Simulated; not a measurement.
## One crystal, many levels of theory: Ga2O3 (C2/m)

Which level of theory is worth its cost for the gap of Ga2O3 (C2/m)?

Main program and level: unnamed code; density functionals, hybrids and G0W0, plane waves, PAW.

**What was measured.**

- Gap 4.5 eV: optical absorption edge from ellipsometry; spectroscopic ellipsometry; film (oxidised 75 nm GaSe layer, annealed at 800 C in oxygen) on Al2O3 (“Thin Ga2O3 Layers by Thermal Oxidation of van der Waals GaSe Nanostructures for Ultraviolet Photon Sensing”, 2024, pmc:11320379).

- Gap 5.01 eV: direct optical gap from Tauc plot, as-grown; optical transmittance, Tauc extrapolation; film (RF-sputtered film deposited at room temperature, 120 nm, not annealed, poorer crystallinity) on 4H-SiC (“Influence of Annealing Atmosphere on the Characteristics of Ga2O3/4H-SiC n-n Heterojunction Diodes”, 2020, pmc:7013600).

- Gap 4.88 eV: optical direct gap from Tauc plot; optical transmission, Tauc plot; film (as-deposited 50 nm PLD film, (-201) oriented) on c-plane sapphire (“beta-phase (AlxGa1-x)2O3 thin film with Al composition more than 70%”, 2020, arxiv:2005.05799).

- Gap 4.91 eV: direct optical gap from Tauc plot, O2-annealed; optical transmittance, Tauc extrapolation; film (RF-sputtered polycrystalline film, 120 nm, annealed at 800 C for 40 min in O2) on 4H-SiC (“Influence of Annealing Atmosphere on the Characteristics of Ga2O3/4H-SiC n-n Heterojunction Diodes”, 2020, pmc:7013600).

- Gap 4.96 eV: direct optical gap from Tauc plot, film annealed at 800 C; UV-Vis transmission and reflection, Tauc plot; film (80 nm PE-ALD film on sapphire, annealed in O2 at 800 C for 15 min) on sapphire (“Investigation of Ga2O3-Based Deep Ultraviolet Photodetectors Using Plasma-Enhanced Atomic Layer Deposition System”, 2020, pmc:7662978).

This is a selection; 6 further reports are not listed.

Report form: the programs' logs are mostly left out.

In doubt: masses and optical values from hybrid runs of this build are listed as unsure (step 6), which bears on the screening that GW takes from such a start.

**1. Set-up**

Symmetry: C2/m, No. 12, monoclinic system. The conventional cell has a = 12.214 Å, b = 3.037 Å, c = 5.798 Å, α = 90.00°, β = 103.83°, γ = 90.00°. Nearest to Ga lie 4 O at 1.83 to 1.86 Å. Ga has 6 O at 1.94 to 2.07 Å nearest. O has 3 Ga at 1.83 to 1.94 Å nearest. Nearest to O lie 4 Ga at 1.86 to 2.07 Å. O has 3 Ga at 1.83 to 1.94 Å nearest. Farther neighbours and most contacts between anions are not listed.

The cell and positions come from the Crystallography Open Database and are kept as given unless a step says otherwise. The default PAW set here is soft_2. Its files were made with PBE.

**2. r2SCAN on the 8×8×4 mesh**

Levels along a band path, at the cheap level, show where the edges lie and whether the meshes to come will hold them.

This step: DFT, r2SCAN, plane waves, PAW.

Contents of input.yaml:

```yaml
crystal:
  lattice:
    - [6.107, -1.51855, 0.0]
    - [6.107, 1.51855, 0.0]
    - [-1.3859888959, 0.0, 5.630008738]
  atoms:
    - { symbol: Ga, position: [0.0905, 0.0905, 0.7946] }
    - { symbol: Ga, position: [0.9095, 0.9095, 0.2054] }
    - { symbol: Ga, position: [0.65866, 0.65866, 0.31402] }
    - { symbol: Ga, position: [0.34134, 0.34134, 0.68598] }
    - { symbol: O, position: [0.1645, 0.1645, 0.1098] }
    - { symbol: O, position: [0.8355, 0.8355, 0.8902] }
    - { symbol: O, position: [0.1733, 0.1733, 0.5632] }
    - { symbol: O, position: [0.8267, 0.8267, 0.4368] }
    - { symbol: O, position: [0.4959, 0.4959, 0.2566] }
    - { symbol: O, position: [0.5041, 0.5041, 0.7434] }
kpoints:
  mp_grid: { grid: [8, 8, 4] }
  band_path:
    path:
      - [[0.0, 0.0, 0.0], [-0.2663944, 0.2663944, 0.0]]
      - [[-0.7336056, -0.2663944, 0.0], [-0.5, -0.5, 0.0], [0.0, 0.0, 0.0], [-0.5, -0.5, 0.5], [-0.74186107, -0.25813893, 0.5]]
      - [[-0.25813893, 0.25813893, 0.5], [0.0, 0.0, 0.5], [0.0, 0.0, 0.0]]
      - [[-0.5, 0.0, 0.5], [0.0, 0.0, 0.0], [-0.5, 0.0, 0.0]]
    npoints: 10
hamiltonian:
  xc: r2scan
scf:
  occupations: { method: fermi_dirac, width: 0.02 }
  n_extra_bands: 7
output:
  eigenvalues: true
  forces: true
  stress: true
  write_density: true
  write_potential: true
  elf: true
  volumetric_format: npy
```

Command:

```sh
> dft run input.yaml --threads 3 --pin off --max-ram 92160MiB --backend cuda --events-out ev --progress --plain --runs-dir out --devices 1 --max-vram 13GiB  # rebuilt from the run's record
```

It took 19 s on 1 × NVIDIA H100 80GB HBM3 (shared by 6 runs) with 3 threads of AMD EPYC 7R13 (Zen 3), shared host; peak memory 1.2 GiB; 39 s of CPU time.

Numbers from this step:

| Item | Value |
| --- | --- |
| pressure | 1.257 GPa |
| filled bands | 44 |
| gap | 3.085 eV |
| valence top at | k = (-0.548, -0.452, 0.500) |
| conduction bottom at | Γ |
| least direct gap | 3.115 eV |

The gap is indirect, with the least direct gap 0.03 eV higher.

**3. r2SCAN+SOC on the 8×8×4 mesh**

Spin-orbit coupling can split or shift the edges; a non-collinear run measures by how much.

This step: DFT, r2SCAN with spin-orbit coupling, plane waves, PAW.

input.yaml, the sections that differ from step 2:

```yaml
kpoints:
  mp_grid: { grid: [8, 8, 4] }
  band_path:
    path:
      - [0.0, 0.0, 0.0]
      - [-0.2663944, 0.2663944, 0.0]
      - [-0.7336056, -0.2663944, 0.0]
      - [-0.5, -0.5, 0.0]
      - [-0.5, -0.5, 0.5]
      - [-0.74186107, -0.25813893, 0.5]
      - [-0.25813893, 0.25813893, 0.5]
      - [0.0, 0.0, 0.5]
      - [-0.548372214, -0.451627786, 0.5]
    npoints: 1
scf:
  occupations: { method: fixed }
  n_extra_bands: 14
magnetization:
  noncollinear: true
  spin_orbit: true
output:
  eigenvalues: true
  forces: true
  stress: true
# crystal, hamiltonian: as in step 2
```

Run time: 17 s. Hardware: 1 × NVIDIA H100 80GB HBM3 (shared by 6 runs) with 3 threads; peak memory 1.2 GiB; 31 s of CPU time.

This step gave:

| Quantity | Value |
| --- | --- |
| pressure | 1.248 GPa |
| gap | 3.086 eV |
| valence top at | k = (-0.548, -0.452, 0.500) |
| conduction bottom at | Γ |
| least direct gap | 3.116 eV |

The gap is that of r2SCAN.

**4. HSE06 on the 6×6×4 mesh**

The screened hybrid is the usual rung above semilocal functionals: a quarter of exact exchange, cut off beyond a few ångström.

This step: DFT, HSE06, plane waves, PAW.

input.yaml, as its differences from that of step 3:

```diff
@@ -17,3 +17,3 @@
 kpoints:
-  mp_grid: { grid: [8, 8, 4] }
+  mp_grid: { grid: [6, 6, 4] }
   band_path:
@@ -31,12 +31,7 @@
 hamiltonian:
-  xc: r2scan
+  xc: hse06
 scf:
   occupations: { method: fixed }
-  n_extra_bands: 14
-magnetization:
-  noncollinear: true
-  spin_orbit: true
+  n_extra_bands: 7
 output:
   eigenvalues: true
-  forces: true
-  stress: true
```

Wall time 57 s (1 × NVIDIA H100 80GB HBM3 (shared by 6 runs) with 3 threads); peak memory 2.5 GiB; 2.1 min of CPU time.

This step gave:

```
gap                  : 4.243 eV
valence top at       : k = (-0.548, -0.452, 0.500)
conduction bottom at : Γ
least direct gap     : 4.260 eV
```

The gap stands +1.16 eV against r2SCAN.

**5. G0W0@r2SCAN, 6×6×4 mesh, 572 empty bands, screening to 180 eV**

Now the one-shot GW correction: screening in the RPA, then the self-energy of the levels asked for.

This step: G0W0 on r2SCAN, plane waves, PAW.

input.yaml, as its differences from that of step 4:

```diff
@@ -18,20 +18,11 @@
   mp_grid: { grid: [6, 6, 4] }
-  band_path:
-    path:
-      - [0.0, 0.0, 0.0]
-      - [-0.2663944, 0.2663944, 0.0]
-      - [-0.7336056, -0.2663944, 0.0]
-      - [-0.5, -0.5, 0.0]
-      - [-0.5, -0.5, 0.5]
-      - [-0.74186107, -0.25813893, 0.5]
-      - [-0.25813893, 0.25813893, 0.5]
-      - [0.0, 0.0, 0.5]
-      - [-0.548372214, -0.451627786, 0.5]
-    npoints: 1
 hamiltonian:
-  xc: hse06
+  xc: r2scan
 scf:
   occupations: { method: fixed }
-  n_extra_bands: 7
-output:
-  eigenvalues: true
+gw:
+  n_empty_bands: 572
+  ecut_chi: 180.0
+  qp_bands: [v3, c3]
+  qp_kpoints: band_edges
+  screening: { model: contour_deformation }
```

Run time: 8.7 min. Hardware: 1 × NVIDIA H100 80GB HBM3 (shared by 6 runs) with 3 threads; peak memory 5.3 GiB.

Numbers from this step:

| Item | Value |
| --- | --- |
| bands summed | 616 |
| RPA ε∞ on this mesh (eigenvalues) | 3.451, 3.554, 3.584 |
| plane waves in the screening matrix | 577 |
| G0W0 gap on the mesh | 4.667 eV |
| k of the valence top | -0.5, -0.5, -0.5 |
| k of the conduction bottom | 0, 0, 0 |
| starting gap on the mesh | 3.100 eV |
| least direct G0W0 gap on the computed points | 4.675 eV |

The gap on the mesh goes from 3.10 eV to 4.67 eV, a correction of +1.57 eV. Between the two edge states, bare exchange in place of the xc potential would open the gap by 9.77 eV, and correlation takes back 8.20 eV.

**6. G0W0@HSE06, 6×6×4 mesh, 572 empty bands, screening to 180 eV**

The same correction from a different start measures what one shot leaves open.

This step: G0W0 on HSE06, plane waves, PAW.

input.yaml, as its differences from that of step 5:

```diff
@@ -19,3 +19,3 @@
 hamiltonian:
-  xc: r2scan
+  xc: hse06
 scf:
```

Wall time 12 min (1 × NVIDIA H100 80GB HBM3 (shared by 6 runs) with 3 threads); peak memory 5.7 GiB; 19 min of CPU time.

This step gave:

| Item | Value |
| --- | --- |
| bands summed | 616 |
| RPA ε∞ on this mesh (eigenvalues) | 3.102, 3.182, 3.225 |
| plane waves in the screening matrix | 577 |
| G0W0 gap on the mesh | 5.194 eV |
| k of the valence top | 0, 0, 0 |
| k of the conduction bottom | 0, 0, 0 |
| starting gap on the mesh | 4.260 eV |
| least direct G0W0 gap on the computed points | 5.194 eV |

Against the run with 6×6×4 mesh, 572 empty bands, screening to 180 eV on r2SCAN, the gap moves by +0.53 eV, while the start moved by +1.16 eV.

**7. All levels together**

Times are wall times on 1 × NVIDIA H100 80GB HBM3 (shared by 6 runs) with 3 threads of AMD EPYC 7R13 (Zen 3), shared host, good to a factor of about two. G0W0 rows are gaps on the mesh, lowered by the amount that the mesh misses the start's edges, a rough step that assumes the same correction there, and left as they are where G0W0 moved an edge. Each GW time includes its own self-consistent start, and the row with a band path holds that path's cost.

```tsv
level	mesh	empty bands, cutoff	gap (eV)	least direct gap (eV)	time
r2SCAN	8×8×4	-	3.08	3.12	19 s
r2SCAN+SOC	8×8×4	-	3.09	3.12	17 s
HSE06	6×6×4	-	4.24	4.26	57 s
G0W0@r2SCAN	6×6×4	572, 180 eV	4.65	-	8.7 min
G0W0@HSE06	6×6×4	572, 180 eV	5.18	-	12 min
```

**8. Summary of results**

```json
{"r2SCAN": "3.08 eV", "r2SCAN+SOC": "3.09 eV", "HSE06": "4.24 eV", "G0W0@r2SCAN": "4.65 eV (616 bands)", "G0W0@HSE06": "5.18 eV (616 bands)", "how G0W0 is read": "gap on the mesh, lowered by the amount that the mesh misses the start's edges, a rough step that assumes the same correction there", "known limits": "not at the basis limit; no spin-orbit coupling"}
```

In words: No functional comes within 0.25 eV of G0W0@r2SCAN. Of the functionals, HSE06 lies nearest G0W0@r2SCAN (−0.41 eV), at 0.11 times its time. The G0W0 values span 0.52 eV over their starting points, which themselves span 1.16 eV. Spin-orbit coupling changes the r2SCAN gap by +0.001 eV; only rows marked SOC hold it. Against experiment, by G0W0@r2SCAN: the gap of 4.65 eV lies +0.15 eV from the measured 4.5 eV (optical, on Al2O3, 2024); the direct gap of 4.67 eV lies −0.34 eV from the measured 5.01 eV (direct, on 4H-SiC, 2020); the direct gap of 4.67 eV lies −0.21 eV from the measured 4.88 eV (direct, on c-plane sapphire, 2020); the direct gap of 4.67 eV lies −0.24 eV from the measured 4.91 eV (direct, on 4H-SiC, 2020); the direct gap of 4.67 eV lies −0.29 eV from the measured 4.96 eV (direct, on sapphire, 2020). An exciton line or allowed optical edge lies below the quasiparticle gap by the binding energy; a forbidden edge can push the onset above it. The calculation has static nuclei and no excitons; a measured gap holds zero-point and thermal motion, which mostly lowers it. Bands and cutoff are finite, so the gap is not at the basis limit. The miss can reach some tenths of an eV and take either sign; the mesh is an error of its own.

[Paths, hosts, dates, memory and timing lines, banners, echoed tables and standing remarks are left out of the program output.]

[Logs are printed without paths, hosts, clocks, repeated set-up lines and the standing remarks that a program may print on its own settings, such as how far it seeks lower states.]

[Runs of the session that timed out or met a known fault of the program may be left out.]

[Cells called generated may have been cut or substituted from an entry of the Crystallography Open Database or the Materials Project.]

[Hosts, paths, dates, database ids (printed as entryN), source tags and the programs' standing remarks are cut or masked in the printed files.]
